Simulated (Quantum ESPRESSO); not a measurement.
**C (Diamond) under biaxial strain, [001] free**

How do the gap, the valleys and the masses of C (Diamond) change in a film strained to its substrate, grown along [001]? The cell was relaxed beforehand at this level; its volume lies 1.1 % under that of the starting entry.

Method: DFT PBEsol, scalar-relativistic, plane waves, GBRV ultrasoft pseudopotentials, in Quantum ESPRESSO 7.5.

This is a report of a sequence of runs, with most program output left out.

### Step 1. Set-up

It takes space group Fd-3m (No. 227, cubic). The conventional cell has a = 3.554 Å, b = 3.554 Å, c = 3.554 Å, α = 90.00°, β = 90.00°, γ = 90.00°. Nearest to C lie 4 C at 1.54 Å.

### Step 2. Ground state

The ground state of the cell from which the strained cells are made.

The input, scf.in:

```
 &control
    calculation='scf',
    prefix='x',
    outdir='./tmp',
    pseudo_dir='./pseudo',
    tprnfor=.true.,
    tstress=.true.,
 /
 &system
    ibrav=0,
    nat=2,
    ntyp=1,
    ecutwfc=45.0,
    ecutrho=270.0,
    occupations='fixed',
    nbnd=6,
 /
 &electrons
    conv_thr=1.0d-12,
    mixing_beta=0.7,
    electron_maxstep=100,
 /
ATOMIC_SPECIES
 C      12.0110  C.upf
CELL_PARAMETERS angstrom
     0.000000000    1.777049355    1.777049355
     1.777049355    0.000000000    1.777049355
     1.777049355    1.777049355    0.000000000
ATOMIC_POSITIONS crystal
 C      0.500000000   0.500000000   0.500000000
 C      0.750000000   0.750000000   0.750000000
K_POINTS automatic
 8 8 8 0 0 0
```

Started as:

```bash
> OMP_NUM_THREADS=1 mpirun -n 3 pw.x -nk 3 -in scf.in > scf.out
```

Run time: 3 s. Hardware: 3 MPI ranks of Intel Xeon at 2.80GHz (Skylake/Cascade Lake), shared host; peak memory 0.08 GiB; 7.7 s of CPU time.

A gap read on the k-mesh alone can miss the band edges.

Numbers from this step:

```yaml
free_energy: -312.2171 eV
energy_per_atom: -156.1085 eV
volume_per_atom: 5.612 Å³
pressure: 0.031 GPa
gap_on_the_ground_state_mesh: 4.037 eV
```

At this level the gap is 4.04 eV on the k-mesh of the self-consistent run, which can miss the band edges.

### Step 3. Cell, strain +0 %

The unstrained member of the series.

Changes to scf.in since step 2:

```diff
@@ -14,7 +14,8 @@
     ecutrho=270.0,
-    occupations='fixed',
-    nbnd=6,
+    occupations='smearing',
+    smearing='gaussian',
+    degauss=0.001,
  /
  &electrons
-    conv_thr=1.0d-12,
+    conv_thr=1.0d-10,
     mixing_beta=0.7,
@@ -25,4 +26,4 @@
 CELL_PARAMETERS angstrom
-     0.000000000    1.777049355    1.777049355
-     1.777049355    0.000000000    1.777049355
+     0.000000000    1.777049355    1.777101105
+     1.777049355    0.000000000    1.777101105
      1.777049355    1.777049355    0.000000000
```

Wall time 3.7 s (3 MPI ranks); peak memory 0.08 GiB; 9.8 s of CPU time.

The pressure is 0.02 GPa.

The run ends at a pressure of 0.02 GPa.

### Step 4. Band edges, strain +0 %

The curvature is taken from levels at small steps around each extremum, in 13 directions and at two step lengths.

The input, bands.in:

```
 &control
  verbosity = 'high'
    calculation='bands',
    prefix='x',
    outdir='./tmp',
    pseudo_dir='./pseudo',
 /
 &system
  nbnd = 12
    ibrav=0,
    nat=2,
    ntyp=1,
    ecutwfc=45.0,
    ecutrho=270.0,
    occupations='smearing',
    smearing='gaussian',
    degauss=0.001,
 /
 &electrons
  diago_full_acc = .true.
  diago_thr_init = 1.0d-9
    conv_thr=1.0d-10,
    mixing_beta=0.7,
    electron_maxstep=100,
 /
ATOMIC_SPECIES
 C      12.0110  C.upf
CELL_PARAMETERS angstrom
     0.000000000    1.777049355    1.777101105
     1.777049355    0.000000000    1.777101105
     1.777049355    1.777049355    0.000000000
ATOMIC_POSITIONS crystal
 C      0.500000000   0.500000000   0.500000000
 C      0.750000000   0.750000000   0.750000000
K_POINTS crystal
 212
   0.000000000  0.367317294  0.367317294 1
   0.000000000  0.378630341  0.378630341 1
   0.011313048  0.367317294  0.378630341 1
   0.011313377  0.378630671  0.367317294 1
   0.007999533  0.375316826  0.383316359 1
  -0.007999533  0.375316826  0.367317294 1
   0.007999766  0.383316592  0.375316826 1
  -0.007999766  0.367317061  0.375316826 1
      [... 204 more points cut here ...]
```

Started as:

```bash
> OMP_NUM_THREADS=1 mpirun -n 3 pw.x -nk 3 -in bands.in > bands.out
```

The job ended after 7.9 s (3 MPI ranks; peak memory 0.08 GiB; 21 s of CPU time).

Principal masses from central differences at 0.008 and 0.03 1/Å; none where several bands meet, where no mass tensor could be fitted or where the gap at the point is too small for a parabola; 0.04 and 0.08 1/Å away from Γ, extrapolated to zero step, since the plane-wave count jumps with k; further search points (duplicates, points on the flank of a listed extremum, points without a mass tensor) are left out. Band extrema:

```
      band          point  k1      k2      k3  valleys in the zone  degeneracy  E - E_VBM (eV)  direct gap there (eV)  m1 (m_e)  m2 (m_e)  m3 (m_e)  DOS mass of one valley (m_e)  conductivity mass (m_e)  non-parabolicity (1/eV)
conduction  (0,0.37,0.37)   0  0.3673  0.3673                    6           1           4.034                  9.799     0.286     0.286      1.62                          0.51                    0.394                        -
   valence              Γ   0       0       0                    1           3               0                  5.567         -         -         -                             -                        -                        -
```

The gap is 4.034 eV.

### Step 5. Cell, strain -0.5 %

The strain in the plane is imposed. The free axis is adjusted in a few runs until its stress vanishes, with the ions relaxed where symmetry leaves them free; the last run is shown.

Changes to scf.in since step 3:

```diff
@@ -26,5 +26,5 @@
 CELL_PARAMETERS angstrom
-     0.000000000    1.777049355    1.777101105
-     1.777049355    0.000000000    1.777101105
-     1.777049355    1.777049355    0.000000000
+     0.000000000    1.768164108    1.779429172
+     1.768164108    0.000000000    1.779429172
+     1.768164108    1.768164108    0.000000000
 ATOMIC_POSITIONS crystal
```

Started as:

```bash
> OMP_NUM_THREADS=1 mpirun -n 3 pw.x -nk 3 -in scf.in > scf.out
```

The job ended after 3.6 s (3 MPI ranks; peak memory 0.22 GiB; 10 s of CPU time).

With a free strain of +0.13 %, built into this cell, the stress on the free axis is gone.

### Step 6. Band edges, strain -0.5 %

The input, bands.in:

```
 &control
  verbosity = 'high'
    calculation='bands',
    prefix='x',
    outdir='./tmp',
    pseudo_dir='./pseudo',
 /
 &system
  nbnd = 12
    ibrav=0,
    nat=2,
    ntyp=1,
    ecutwfc=45.0,
    ecutrho=270.0,
    occupations='smearing',
    smearing='gaussian',
    degauss=0.001,
 /
 &electrons
  diago_full_acc = .true.
  diago_thr_init = 1.0d-9
    conv_thr=1.0d-10,
    mixing_beta=0.7,
    electron_maxstep=100,
 /
ATOMIC_SPECIES
 C      12.0110  C.upf
CELL_PARAMETERS angstrom
     0.000000000    1.768164108    1.779429172
     1.768164108    0.000000000    1.779429172
     1.768164108    1.768164108    0.000000000
ATOMIC_POSITIONS crystal
 C      0.500000000   0.500000000   0.500000000
 C      0.750000000   0.750000000   0.750000000
K_POINTS crystal
 265
   0.000000000  0.367925182  0.367925182 1
   0.000000000  0.379181665  0.379181665 1
   0.011256482  0.367925182  0.379181665 1
   0.011328198  0.379253380  0.367925182 1
   0.007959535  0.375884717  0.383844252 1
  -0.007959535  0.375884717  0.367925182 1
   0.008010246  0.383894963  0.375884717 1
  -0.008010246  0.367874472  0.375884717 1
      [... 257 more points cut here ...]
```

Started as:

```bash
> OMP_NUM_THREADS=1 mpirun -n 3 pw.x -nk 3 -in bands.in > bands.out
```

Run time: 9.3 s. Hardware: 3 MPI ranks; peak memory 0.22 GiB; 25 s of CPU time.

Principal masses from central differences at 0.008 and 0.03 1/Å; none where several bands meet, where no mass tensor could be fitted or where the gap at the point is too small for a parabola; 0.04 and 0.08 1/Å away from Γ, extrapolated to zero step, since the plane-wave count jumps with k; further search points (duplicates, points on the flank of a listed extremum, points without a mass tensor) are left out. Band extrema:

```
      band          point      k1      k2      k3  valleys in the zone  degeneracy  E - E_VBM (eV)  direct gap there (eV)  m1 (m_e)  m2 (m_e)  m3 (m_e)  DOS mass of one valley (m_e)  conductivity mass (m_e)  non-parabolicity (1/eV)
conduction  (0,0.37,0.37)       0  0.3679  0.3679                    4           1           3.971                  9.844     0.285     0.286      1.61                         0.509                    0.394                        -
conduction  (0.37,0.37,0)  0.3663  0.3663       0                    2           1           4.123                    9.9     0.286     0.286      1.65                         0.513                    0.395                        -
   valence              Γ       0       0       0                    1           2               0                  5.533         -         -         -                             -                        -                        -
```

The gap is 3.971 eV, -64 meV against the first member of the series.

### Step 7. Cell, strain +0.5 %

Changes to scf.in since step 5:

```diff
@@ -26,5 +26,5 @@
 CELL_PARAMETERS angstrom
-     0.000000000    1.768164108    1.779429172
-     1.768164108    0.000000000    1.779429172
-     1.768164108    1.768164108    0.000000000
+     0.000000000    1.785934602    1.774790267
+     1.785934602    0.000000000    1.774790267
+     1.785934602    1.785934602    0.000000000
 ATOMIC_POSITIONS crystal
```

Started as:

```bash
> OMP_NUM_THREADS=1 mpirun -n 3 pw.x -nk 3 -in scf.in > scf.out
```

Wall time 4 s (3 MPI ranks); peak memory 0.22 GiB; 9.8 s of CPU time.

With a free strain of -0.13 %, built into this cell, the stress on the free axis is gone.

### Step 8. Band edges, strain +0.5 %

The input, bands.in:

```
 &control
  verbosity = 'high'
    calculation='bands',
    prefix='x',
    outdir='./tmp',
    pseudo_dir='./pseudo',
 /
 &system
  nbnd = 12
    ibrav=0,
    nat=2,
    ntyp=1,
    ecutwfc=45.0,
    ecutrho=270.0,
    occupations='smearing',
    smearing='gaussian',
    degauss=0.001,
 /
 &electrons
  diago_full_acc = .true.
  diago_thr_init = 1.0d-9
    conv_thr=1.0d-10,
    mixing_beta=0.7,
    electron_maxstep=100,
 /
ATOMIC_SPECIES
 C      12.0110  C.upf
CELL_PARAMETERS angstrom
     0.000000000    1.785934602    1.774790267
     1.785934602    0.000000000    1.774790267
     1.785934602    1.785934602    0.000000000
ATOMIC_POSITIONS crystal
 C      0.500000000   0.500000000   0.500000000
 C      0.750000000   0.750000000   0.750000000
K_POINTS crystal
 265
   0.000000000  0.366276270  0.366276270 1
   0.000000000  0.377645882  0.377645882 1
   0.011369613  0.366276270  0.377645882 1
   0.011298666  0.377574935  0.366276270 1
   0.008039530  0.374315800  0.382355330 1
  -0.008039530  0.374315800  0.366276270 1
   0.007989363  0.382305163  0.374315800 1
  -0.007989363  0.366326437  0.374315800 1
      [... 257 more points cut here ...]
```

Started as:

```bash
> OMP_NUM_THREADS=1 mpirun -n 3 pw.x -nk 3 -in bands.in > bands.out
```

Elapsed: 8.8 s, on 3 MPI ranks; peak memory 0.22 GiB.

Principal masses from central differences at 0.008 and 0.03 1/Å; none where several bands meet, where no mass tensor could be fitted or where the gap at the point is too small for a parabola; 0.04 and 0.08 1/Å away from Γ, extrapolated to zero step, since the plane-wave count jumps with k; further search points (duplicates, points on the flank of a listed extremum, points without a mass tensor) are left out. Band extrema:

```
      band          point      k1      k2      k3  valleys in the zone  degeneracy  E - E_VBM (eV)  direct gap there (eV)  m1 (m_e)  m2 (m_e)  m3 (m_e)  DOS mass of one valley (m_e)  conductivity mass (m_e)  non-parabolicity (1/eV)
conduction  (0,0.37,0.37)       0  0.3663  0.3663                    4           1           4.003                  9.735     0.285     0.287      1.63                          0.51                    0.394                        -
conduction  (0.37,0.37,0)  0.3678  0.3678       0                    2           1           3.854                  9.695     0.286     0.286       1.6                         0.507                    0.394                        -
   valence              Γ       0       0       0                    1           1               0                  5.431     0.285     0.285     0.529                          0.35                    0.337                        -
```

The gap is 3.854 eV, -181 meV against the first member of the series.

### Step 9. Cell, strain -1 %

Changes to scf.in since step 7:

```diff
@@ -26,5 +26,5 @@
 CELL_PARAMETERS angstrom
-     0.000000000    1.785934602    1.774790267
-     1.785934602    0.000000000    1.774790267
-     1.785934602    1.785934602    0.000000000
+     0.000000000    1.759278861    1.781777991
+     1.759278861    0.000000000    1.781777991
+     1.759278861    1.759278861    0.000000000
 ATOMIC_POSITIONS crystal
```

Started as:

```bash
> OMP_NUM_THREADS=1 mpirun -n 3 pw.x -nk 3 -in scf.in > scf.out
```

Elapsed: 4.1 s, on 3 MPI ranks; peak memory 0.22 GiB; 10 s of CPU time.

With a free strain of +0.27 %, built into this cell, the stress on the free axis is gone.

### Step 10. Band edges, strain -1 %

The input, bands.in:

```
 &control
  verbosity = 'high'
    calculation='bands',
    prefix='x',
    outdir='./tmp',
    pseudo_dir='./pseudo',
 /
 &system
  nbnd = 12
    ibrav=0,
    nat=2,
    ntyp=1,
    ecutwfc=45.0,
    ecutrho=270.0,
    occupations='smearing',
    smearing='gaussian',
    degauss=0.001,
 /
 &electrons
  diago_full_acc = .true.
  diago_thr_init = 1.0d-9
    conv_thr=1.0d-10,
    mixing_beta=0.7,
    electron_maxstep=100,
 /
ATOMIC_SPECIES
 C      12.0110  C.upf
CELL_PARAMETERS angstrom
     0.000000000    1.759278861    1.781777991
     1.759278861    0.000000000    1.781777991
     1.759278861    1.759278861    0.000000000
ATOMIC_POSITIONS crystal
 C      0.500000000   0.500000000   0.500000000
 C      0.750000000   0.750000000   0.750000000
K_POINTS crystal
 265
   0.000000000  0.368781234  0.368781234 1
   0.000000000  0.379981151  0.379981151 1
   0.011199917  0.368781234  0.379981151 1
   0.011343151  0.380124385  0.368781234 1
   0.007919537  0.376700772  0.384620309 1
  -0.007919537  0.376700772  0.368781234 1
   0.008020819  0.384721591  0.376700772 1
  -0.008020819  0.368679953  0.376700772 1
      [... 257 more points cut here ...]
```

Started as:

```bash
> OMP_NUM_THREADS=1 mpirun -n 3 pw.x -nk 3 -in bands.in > bands.out
```

Wall time 11 s (3 MPI ranks); peak memory 0.22 GiB.

Principal masses from central differences at 0.008 and 0.03 1/Å; none where several bands meet, where no mass tensor could be fitted or where the gap at the point is too small for a parabola; 0.04 and 0.08 1/Å away from Γ, extrapolated to zero step, since the plane-wave count jumps with k; further search points (duplicates, points on the flank of a listed extremum, points without a mass tensor) are left out. Band extrema:

```
      band          point      k1      k2      k3  valleys in the zone  degeneracy  E - E_VBM (eV)  direct gap there (eV)  m1 (m_e)  m2 (m_e)  m3 (m_e)  DOS mass of one valley (m_e)  conductivity mass (m_e)  non-parabolicity (1/eV)
conduction  (0,0.37,0.37)       0  0.3688  0.3688                    4           1           3.907                  9.893     0.285     0.287      1.61                         0.509                    0.394                        -
conduction  (0.37,0.37,0)  0.3655  0.3655       0                    2           1           4.213                     10     0.286     0.286      1.68                         0.516                    0.395                        -
   valence              Γ       0       0       0                    1           2               0                  5.499         -         -         -                             -                        -                        -
```

The gap is 3.907 eV, -128 meV against the first member of the series.

### Step 11. Cell, strain +1 %

Changes to scf.in since step 9:

```diff
@@ -26,5 +26,5 @@
 CELL_PARAMETERS angstrom
-     0.000000000    1.759278861    1.781777991
-     1.759278861    0.000000000    1.781777991
-     1.759278861    1.759278861    0.000000000
+     0.000000000    1.794819849    1.772492024
+     1.794819849    0.000000000    1.772492024
+     1.794819849    1.794819849    0.000000000
 ATOMIC_POSITIONS crystal
```

Started as:

```bash
> OMP_NUM_THREADS=1 mpirun -n 3 pw.x -nk 3 -in scf.in > scf.out
```

It took 4.1 s on 3 MPI ranks; peak memory 0.22 GiB; 10 s of CPU time.

With a free strain of -0.26 %, built into this cell, the stress on the free axis is gone.

### Step 12. Band edges, strain +1 %

The input, bands.in:

```
 &control
  verbosity = 'high'
    calculation='bands',
    prefix='x',
    outdir='./tmp',
    pseudo_dir='./pseudo',
 /
 &system
  nbnd = 12
    ibrav=0,
    nat=2,
    ntyp=1,
    ecutwfc=45.0,
    ecutrho=270.0,
    occupations='smearing',
    smearing='gaussian',
    degauss=0.001,
 /
 &electrons
  diago_full_acc = .true.
  diago_thr_init = 1.0d-9
    conv_thr=1.0d-10,
    mixing_beta=0.7,
    electron_maxstep=100,
 /
ATOMIC_SPECIES
 C      12.0110  C.upf
CELL_PARAMETERS angstrom
     0.000000000    1.794819849    1.772492024
     1.794819849    0.000000000    1.772492024
     1.794819849    1.794819849    0.000000000
ATOMIC_POSITIONS crystal
 C      0.500000000   0.500000000   0.500000000
 C      0.750000000   0.750000000   0.750000000
K_POINTS crystal
 265
   0.000000000  0.365475060  0.365475060 1
   0.000000000  0.376901239  0.376901239 1
   0.011426178  0.365475060  0.376901239 1
   0.011284035  0.376759095  0.365475060 1
   0.008079528  0.373554588  0.381634116 1
  -0.008079528  0.373554588  0.365475060 1
   0.007979017  0.381533606  0.373554588 1
  -0.007979017  0.365575571  0.373554588 1
      [... 257 more points cut here ...]
```

Started as:

```bash
> OMP_NUM_THREADS=1 mpirun -n 3 pw.x -nk 3 -in bands.in > bands.out
```

Wall time 9.4 s (3 MPI ranks); peak memory 0.22 GiB.

Principal masses from central differences at 0.008 and 0.03 1/Å; none where several bands meet, where no mass tensor could be fitted or where the gap at the point is too small for a parabola; 0.04 and 0.08 1/Å away from Γ, extrapolated to zero step, since the plane-wave count jumps with k; further search points (duplicates, points on the flank of a listed extremum, points without a mass tensor) are left out. Band extrema:

```
      band          point      k1      k2      k3  valleys in the zone  degeneracy  E - E_VBM (eV)  direct gap there (eV)  m1 (m_e)  m2 (m_e)  m3 (m_e)  DOS mass of one valley (m_e)  conductivity mass (m_e)  non-parabolicity (1/eV)
conduction  (0,0.37,0.37)       0  0.3655  0.3655                    4           1           3.972                  9.674     0.286     0.288      1.64                         0.512                    0.395                        -
conduction  (0.37,0.37,0)  0.3685  0.3685       0                    2           1           3.676                  9.592     0.286     0.286      1.59                         0.507                    0.394                        -
   valence              Γ       0       0       0                    1           1               0                  5.297     0.302     0.302     0.567                         0.373                    0.358                        -
```

The gap is 3.676 eV, -358 meV against the first member of the series.

### Step 13. Cell, strain -1.5 %

Changes to scf.in since step 11:

```diff
@@ -26,5 +26,5 @@
 CELL_PARAMETERS angstrom
-     0.000000000    1.794819849    1.772492024
-     1.794819849    0.000000000    1.772492024
-     1.794819849    1.794819849    0.000000000
+     0.000000000    1.750393615    1.784141493
+     1.750393615    0.000000000    1.784141493
+     1.750393615    1.750393615    0.000000000
 ATOMIC_POSITIONS crystal
```

Started as:

```bash
> OMP_NUM_THREADS=1 mpirun -n 3 pw.x -nk 3 -in scf.in > scf.out
```

Wall time 4.3 s (3 MPI ranks); peak memory 0.22 GiB.

With a free strain of +0.40 %, built into this cell, the stress on the free axis is gone.

(Continued in part 2 of 2.)

[Launcher and loader lines and one remark on files are left out of these logs.]

[Logs are printed without paths, hosts, clocks, repeated set-up lines and the standing remarks that a program may print on its own settings, such as how far it seeks lower states.]

[Hosts, paths, dates, database ids (printed as entryN), source tags and the programs' standing remarks are cut or masked in the printed files.]
